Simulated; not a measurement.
# B_Si (+1) in a 72-atom cell of SiO2 (P3_121), part 2 of 2

One charge state (+1) of a substitutional impurity in SiO2 (P3_121), run in a cell of 72 host atoms with 1 Si taken out and 1 B put in.

Plane-wave PAW DFT, r2SCAN; relaxation and single points of a defect supercell at fixed charge in a uniform background.

So far: The structure; Geometry, r2SCAN.

## (2) Geometry, r2SCAN (continued)

Level of this step: plane-wave PAW DFT, r2SCAN; relaxation of all atoms of a defect supercell at fixed charge in a uniform background; PAW set soft_1.

Relaxation path:

| step | energy less that of the first step (eV) | largest force component (eV/Å) |
| --- | --- | --- |
| 1 | 0.0000 | 3.8712 |
| 2 | -2.5489 | 2.2578 |
| 3 | -4.0021 | 0.2772 |
| 4 | -4.0525 | 0.2813 |
| 5 | -4.0639 | 0.0693 |
| 6 | -4.0656 | 0.0352 |
| 7 | -4.0659 | 0.0197 |

The atoms that moved most (Å, from the sites as typed, ahead of the random displacement, the mean shift of all atoms taken out):

| atom | dx | dy | dz | length |
| --- | --- | --- | --- | --- |
| O14 | 0.035 | -0.191 | -0.038 | 0.198 |
| O9 | -0.183 | -0.058 | 0.036 | 0.196 |
| O40 | -0.141 | 0.037 | 0.099 | 0.176 |
| O34 | 0.107 | -0.097 | -0.097 | 0.174 |
| O6 | 0.103 | 0.034 | 0.127 | 0.167 |
| O4 | 0.032 | 0.002 | 0.146 | 0.149 |
| O17 | -0.013 | 0.089 | -0.115 | 0.146 |
| O16 | 0.002 | 0.034 | -0.136 | 0.140 |

The largest force component ends at 0.0197 eV/Å, within the tolerance of 0.02 eV/Å. The energy fell by 4.07 eV, counted from the randomly displaced start.

Neighbours of B10 at the end:

| atom | distance (Å) |
| --- | --- |
| O14 | 1.456 |
| O9 | 1.456 |
| O16 | 1.461 |
| O4 | 1.461 |
| Si38 | 2.948 |
| Si30 | 2.948 |
| Si2 | 2.957 |
| Si12 | 2.961 |

## (3) Levels and charges at this geometry

Defect states can disperse in a cell of this size, so the energy is taken again at a 2×2×2 shifted mesh, on the relaxed structure. This run also reports how far each state near the gap is spread.

The sampling is now a 2×2×2 shifted mesh.

The input, qp1.point/input.yaml:

```yaml
crystal:
  checkpoint: "../qp1.relax_smeared.run"
  host: checkpoint
total_charge: 1
basis:
  ecutwfc: 500
  xc_grid: 2
hamiltonian:
  xc: r2scan
  pseudopotentials: { kind: paw, paw: { folder: soft_1 } }
kpoints:
  mp_grid: { grid: [2, 2, 2], shift: [0.5, 0.5, 0.5] }
scf:
  occupations: { method: fermi_dirac, width: 0.01 }
  max_iter: 80
output:
  forces: true
  eigenvalues: true
  charged_corrections:
    epsilon: [2.49, 2.49, 2.52]
    static_epsilon: [4.64, 4.64, 4.86]
    defect_position: [0.265514, 0.265514, 0.5]
  eigenstates: { localisation: true }
  populations: true
  band_densities: [{ bands: [v1, v1] }, { bands: [c1, c1] }]
  write_density: true
  write_potential: true
  volumetric_format: npy
checkpoint:
  read: "../qp1.relax_smeared.run"
  write: "../qp1.point.run"
  compress: false
  write_wavefunctions: false
  write_every: 100000
```

Started as:

```bash
dft run input.yaml --threads 8 --pin off --max-ram 22609MiB --backend cpu --events-out ev --progress --plain --runs-dir out
```

Numbers of over 12 decimals in the logs are rounded to 6 here.

Log:

```text
[...]
crystal.checkpoint: the structure is that of <dir>, a `relax` run, at its step 7: its result, under r2scan at a charge of 1 e; 72 atoms read, 0 with a starting moment; crystal.structure_sha256 for this input is
[...]
Crystal: 72 atoms, lattice volume = 908.797 Å³
Basis set: ecut = 500 eV, 23025 PW (Γ), exchange–correlation on 144×144×160 points (8 copies of the dense FFT grid, shifted against one another)
Bands: 263, of which v1, the nominal top of the filled ones, is band 191 counted from 1 (190 counted from 0)
Symmetry: 1 space group operations
[...]
k-points: 4 of 8 (time reversal used)
[...]
Stability of the state it starts from, as read at its close in the unpolarized treatment: not read negative (Ritz values of 1 − χ₀K, real part plus size of imaginary part, from 0.98 to 1.0, by its mixing steps under no symmetry)
[...]
SCF iter  18: F=-42236.951512 eV  HF=-42236.951512 eV  |F-HF|=5.33e-8  |Δ(HF+E_count)|=   7.36e-9  Δρ=2.29e-6  dr2=6.10e-8  dr2_τ=9.35e-10  ethr=2.62e-11  ⟨swp⟩=10.2  Hψ=6517  notcnv=0
SCF 1 converged in 18 iterations: F = -42236.951512 eV  dr2 = 6.10e-8
[...]
SCF converged after 18 iterations
Free energy (F): -42236.951512 eV
[...]
Internal energy: -42236.931157 eV  (E = F + TS)
E sigma→0 (E₀):  -42236.941335 eV
Entropy (-TS):   -0.020355 eV (-0.283 meV/atom)
Fermi energy:    1.901224 eV
[...]
--- Forces (eV/Å), atoms counted from 1 ---
  atom   1  Si    -0.01056133     0.02072250    -0.01215192
  atom   2  Si    -0.00531978     0.03879721    -0.03989742
  [... 1 atom left out ...]
  atom   4  O      0.00491124    -0.00841401     0.04534129
  [... 3 atoms left out ...]
  atom   8  O     -0.00493253    -0.01209537    -0.00133435
  atom   9  O     -0.00336755    -0.00980319    -0.01977105
  atom  10  B      0.00471996     0.00452061     0.00957018
  [... 1 atom left out ...]
  atom  12  Si    -0.02306656    -0.01130339     0.01579957
  [... 1 atom left out ...]
  atom  14  O      0.00502273     0.00630667     0.00252650
  [... 1 atom left out ...]
  atom  16  O     -0.02151484    -0.02096078    -0.03068741
  [... 13 atoms left out ...]
  atom  30  Si     0.02836506    -0.02810404     0.01496137
  [... 7 atoms left out ...]
  atom  38  Si     0.00925495     0.01984628     0.03875279
  [... 34 atoms left out ...]
  max |Σ_I F_I| component: 5.66e-4 eV/Å
[...]
F Makov-Payne    = n/a  (the rows are of the electrons' constant alone; dft place-levels tells what screens the charge)
[...]
--- Band table (eV) ---
[...]
[... further k-points left out ...]
--- Löwdin populations: 72 sites ---
  site symbol       q [e]
     0     Si      2.1897
     1     Si      2.1912
  [... 1 atom left out ...]
     3      O      6.5216
  [... 3 atoms left out ...]
     7      O      6.7685
     8      O      6.5414
     9      B      2.2988
  [... 1 atom left out ...]
    11     Si      2.1911
  [... 1 atom left out ...]
    13      O      6.5430
  [... 1 atom left out ...]
    15      O      6.5219
  [... 13 atoms left out ...]
    29     Si      2.1932
  [... 7 atoms left out ...]
    37     Si      2.1934
  [... 34 atoms left out ...]
  spilling = 0.013323 (of n_electrons = 382.000000)
--- Band densities, each state counted as filled ---
  window                                       electrons  max residual (eV)  cut levels
  bands: [v1, v1]                               2.000000             3.1e-9           0
  bands: [c1, c1]                               2.000000             9.7e-9           0
```

Elapsed: 99 s, on 8 threads of Arm Neoverse V2, shared host; peak memory 5.5 GiB.

Under r2SCAN at a 2×2×2 shifted mesh the largest force component on this structure is 0.08 eV/Å.

States next to the filling edge at the first k-point, on the run's own zero (eigenstates.tsv). The participation number counts the atoms that a state is spread over, of 72; bands count from 0.

| spin | band | energy (eV) | occupation | participation | largest share on | share |
| --- | --- | --- | --- | --- | --- | --- |
| both | 186 | 1.749 | 2.00 | 38.5 | O68 | 0.06 |
| both | 187 | 1.769 | 2.00 | 36.9 | O63 | 0.05 |
| both | 188 | 1.811 | 2.00 | 34.8 | O58 | 0.07 |
| both | 189 | 1.846 | 1.99 | 24.6 | O14 | 0.11 |
| both | 190 | 1.879 | 1.81 | 19.1 | O9 | 0.13 |
| both | 191 | 1.916 | 0.38 | 13.6 | O4 | 0.15 |
| both | 192 | 9.357 | 0.00 | 66.1 | O43 | 0.02 |
| both | 193 | 10.017 | 0.00 | 55.2 | O31 | 0.03 |
| both | 194 | 10.111 | 0.00 | 52.5 | O13 | 0.04 |
| both | 195 | 10.288 | 0.00 | 60.8 | O67 | 0.03 |
| both | 196 | 10.750 | 0.00 | 56.9 | O34 | 0.03 |

Löwdin populations of the atoms near the centre, and their excess over far atoms of the same element, which can also hold differences between inequivalent host sites (the log counts sites from 0):

| atom | distance from the centre (Å) | electrons | excess |
| --- | --- | --- | --- |
| B10 | 0.06 | 2.299 | - |
| O9 | 1.42 | 6.541 | -0.238 |
| O14 | 1.42 | 6.543 | -0.236 |
| O4 | 1.49 | 6.522 | -0.258 |
| O16 | 1.50 | 6.522 | -0.257 |
| Si38 | 2.93 | 2.193 | 0.004 |
| Si30 | 2.93 | 2.193 | 0.004 |
| Si2 | 2.98 | 2.191 | 0.002 |

Valence density in the ac plane at fractional y = 0.266, through the centre, with atoms of Si and O and B within 0.45 Å of it. It is the smooth field of the valence electrons, not physical close to the nuclei.

Values in e/Å³, 13 rows by 16 columns, each cell a mean:
```
0.3 0.3 0.9 0.7 0.3 1.2 4.5 2.5 0.3 0.3 0.9 0.8 0.3 1.1 3.8 2.1
0.3 0.7 1.8 1.0 0.2 0.4 1.5 1.1 0.3 0.7 1.8 1.0 0.2 0.4 1.3 1.0
0.4 0.4 0.3 0.1 0.0 0.0 0.1 0.2 0.3 0.3 0.3 0.1 0.0 0.0 0.1 0.3
0.7 0.3 0.1 0.0 0.0 0.0 0.0 0.2 0.5 0.3 0.1 0.0 0.0 0.0 0.1 0.3
0.1 0.1 0.0 0.1 0.1 0.1 0.0 0.0 0.1 0.1 0.0 0.1 0.2 0.1 0.0 0.1
0.0 0.0 0.1 0.3 0.4 0.2 0.1 0.1 0.0 0.0 0.1 0.2 0.3 0.2 0.1 0.1
0.1 0.1 0.4 0.7 0.5 1.4 2.8 0.9 0.1 0.2 0.5 0.4 0.2 0.9 2.5 1.2
0.4 0.6 1.9 1.4 0.4 1.4 4.0 1.5 0.3 1.0 2.4 1.1 0.3 1.1 4.1 2.3
0.2 0.4 0.6 0.4 0.1 0.1 0.4 0.3 0.2 0.5 0.8 0.3 0.1 0.1 0.3 0.4
0.6 0.4 0.1 0.0 0.0 0.0 0.1 0.4 0.6 0.3 0.1 0.0 0.0 0.0 0.1 0.2
0.2 0.2 0.0 0.0 0.1 0.0 0.0 0.2 0.3 0.1 0.0 0.0 0.1 0.1 0.0 0.1
0.0 0.0 0.1 0.2 0.2 0.1 0.0 0.0 0.0 0.0 0.1 0.2 0.3 0.2 0.1 0.0
0.0 0.0 0.1 0.2 0.2 0.3 0.5 0.3 0.1 0.0 0.1 0.2 0.2 0.3 0.5 0.2
```
Columns run along a (9.8 Å), rows up along c (10.8 Å). Atoms in or near the plane, at fractional coordinates: Si at (0.26, 0.00), Si at (0.00, 0.34), O at (0.41, 0.45), B at (0.26, 0.50), Si at (0.00, 0.84), O at (0.42, 0.94), Si at (0.76, 0.00), Si at (0.49, 0.34), O at (0.92, 0.44), Si at (0.76, 0.50), Si at (0.50, 0.83), O at (0.93, 0.94).

Electrostatic potential energy in the ac plane at fractional y = 0.266, through the centre, with atoms of Si and O and B within 0.45 Å of it. With pseudopotentials it is smooth inside the atoms' cores, unlike the true potential.

Values in eV, 13 rows by 16 columns, each cell a mean:
```
  4   5  -4 -18 -22 -18 -31 -17   4   5  -4 -19 -22 -16 -29 -15
-24 -12 -14  -2   5   5  -9 -22 -24 -14 -14  -2   5   5  -8 -22
-25 -11   6   9   9   8   3 -19 -24 -14   5   9  10   8   3 -20
  1   5   8   9  10   9   8   5   2   5   8   9  10   9   8   5
  9   9   9   9   9   9  10  10   9   9   9   8   7   8   9  10
 10   9   7  -2 -10   2   9  10  10   8   4 -12 -19  -6   7  10
  8   8   4 -18 -32 -17 -17   0   8   7  -1 -25 -19 -21 -16  -3
-14  -5 -17 -11  -1  -8 -26 -18 -12  -5 -21  -9  -7  -6 -26 -21
-26 -21   0   6   9   8  -2 -27 -27 -13   0   7   9   8   3 -22
-10  -1   7   9  10   9   5  -6 -11   2   8  10  10   9   7  -2
  8   8   9   9   9   9   9   8   8   9   9   9   9   9   9   9
 10   9   7   3   0   4   8  10  10   9   7   3  -1   4   8  10
  9   8   2 -22 -21 -17   3   8  10   8   1 -23 -21 -16   3   8
```
Columns run along a (9.8 Å; values clipped at the 3rd and 97th percentile), rows up along c (10.8 Å). Atoms in or near the plane, at fractional coordinates: Si at (0.26, 0.00), Si at (0.00, 0.34), O at (0.41, 0.45), B at (0.26, 0.50), Si at (0.00, 0.84), O at (0.42, 0.94), Si at (0.76, 0.00), Si at (0.49, 0.34), O at (0.92, 0.44), Si at (0.76, 0.50), Si at (0.50, 0.83), O at (0.93, 0.94).

From the caveats of place-levels on the r2SCAN run of this state at a 2×2×2 shifted mesh, each cut to its opening words:

- charge +1: it parts from the run at its places by a charge that spreads by about 3.5 Å along one vector (1.9 Å or more is wide), by its potential at epsilon [2.49, 2.49, [...]
- charge +1: its alignment with the host at atomic sites is doubtful: the mean over the far sites moves by +0.0700 eV from their farther parts to their nearer, more than [...]
- charge +1: its displacements don't fall off away from the defect: farther atoms stand 0.072 Å off the host's places

## (4) Summary of results

| Item | Value |
| --- | --- |
| charge | +1 |
| total moment | none, the run has no spin polarisation |
| energy over the lowest state of this charge, uncorrected | 0.31 eV |
| energy gained in the first finished relaxation of this state as set up | 4.07 eV, from the randomly displaced start |
| largest displacement from the ideal sites | 0.20 Å |
| neighbours of B10 | O 1.46, O 1.46, O 1.46, O 1.46, Si 2.95, Si 2.95, Si 2.96, Si 2.96 Å |
| move of B10 off its site | 0.06 Å |
| states at the filling edge | filled in part |

**Reading.** At charge +1 the cell relaxes by 4.07 eV from its start (a figure that depends in part on that start) in its first finished relaxation; after the last one (r2SCAN) atoms stand up to 0.20 Å from the ideal sites. place-levels (r2SCAN) holds charge +1 at 2 μB (lowest) and 0 μB (0.23 eV over the lowest), and puts (+1/0) at 0.00 eV (with band filling) above the valence top, with a gap of 6.60 eV. Another run of this charge, with another spin or start, lies 0.31 eV lower under r2SCAN at a 2×2×2 shifted mesh, so this is not the ground state. The energy fell by 4.066 eV from the randomly displaced start; against the sites as typed, O14 ends farthest off, by 0.20 Å, once the mean shift is taken out. Under r2SCAN at a 2×2×2 shifted mesh, some levels at the filling edge are filled in part, under a smearing of 0.01 eV. Fixed occupations did not converge here, and a width of 0.01 eV did. Keep in mind: r2SCAN makes the gap too small and tends to spread out bound carriers.

[Logs are printed without paths, hosts, clocks, repeated set-up lines and the standing remarks that a program may print on its own settings, such as how far it seeks lower states.]

[Hosts, paths, dates, database ids (printed as entryN), source tags and the programs' standing remarks are cut or masked in the printed files.]

[A defect's name tells the site on which it was built; relaxed atoms can leave that site.]

[For some hosts the program warned that the k-mesh of the response run may be too coarse for force constants and the static dielectric constant; such warnings are not shown here.]
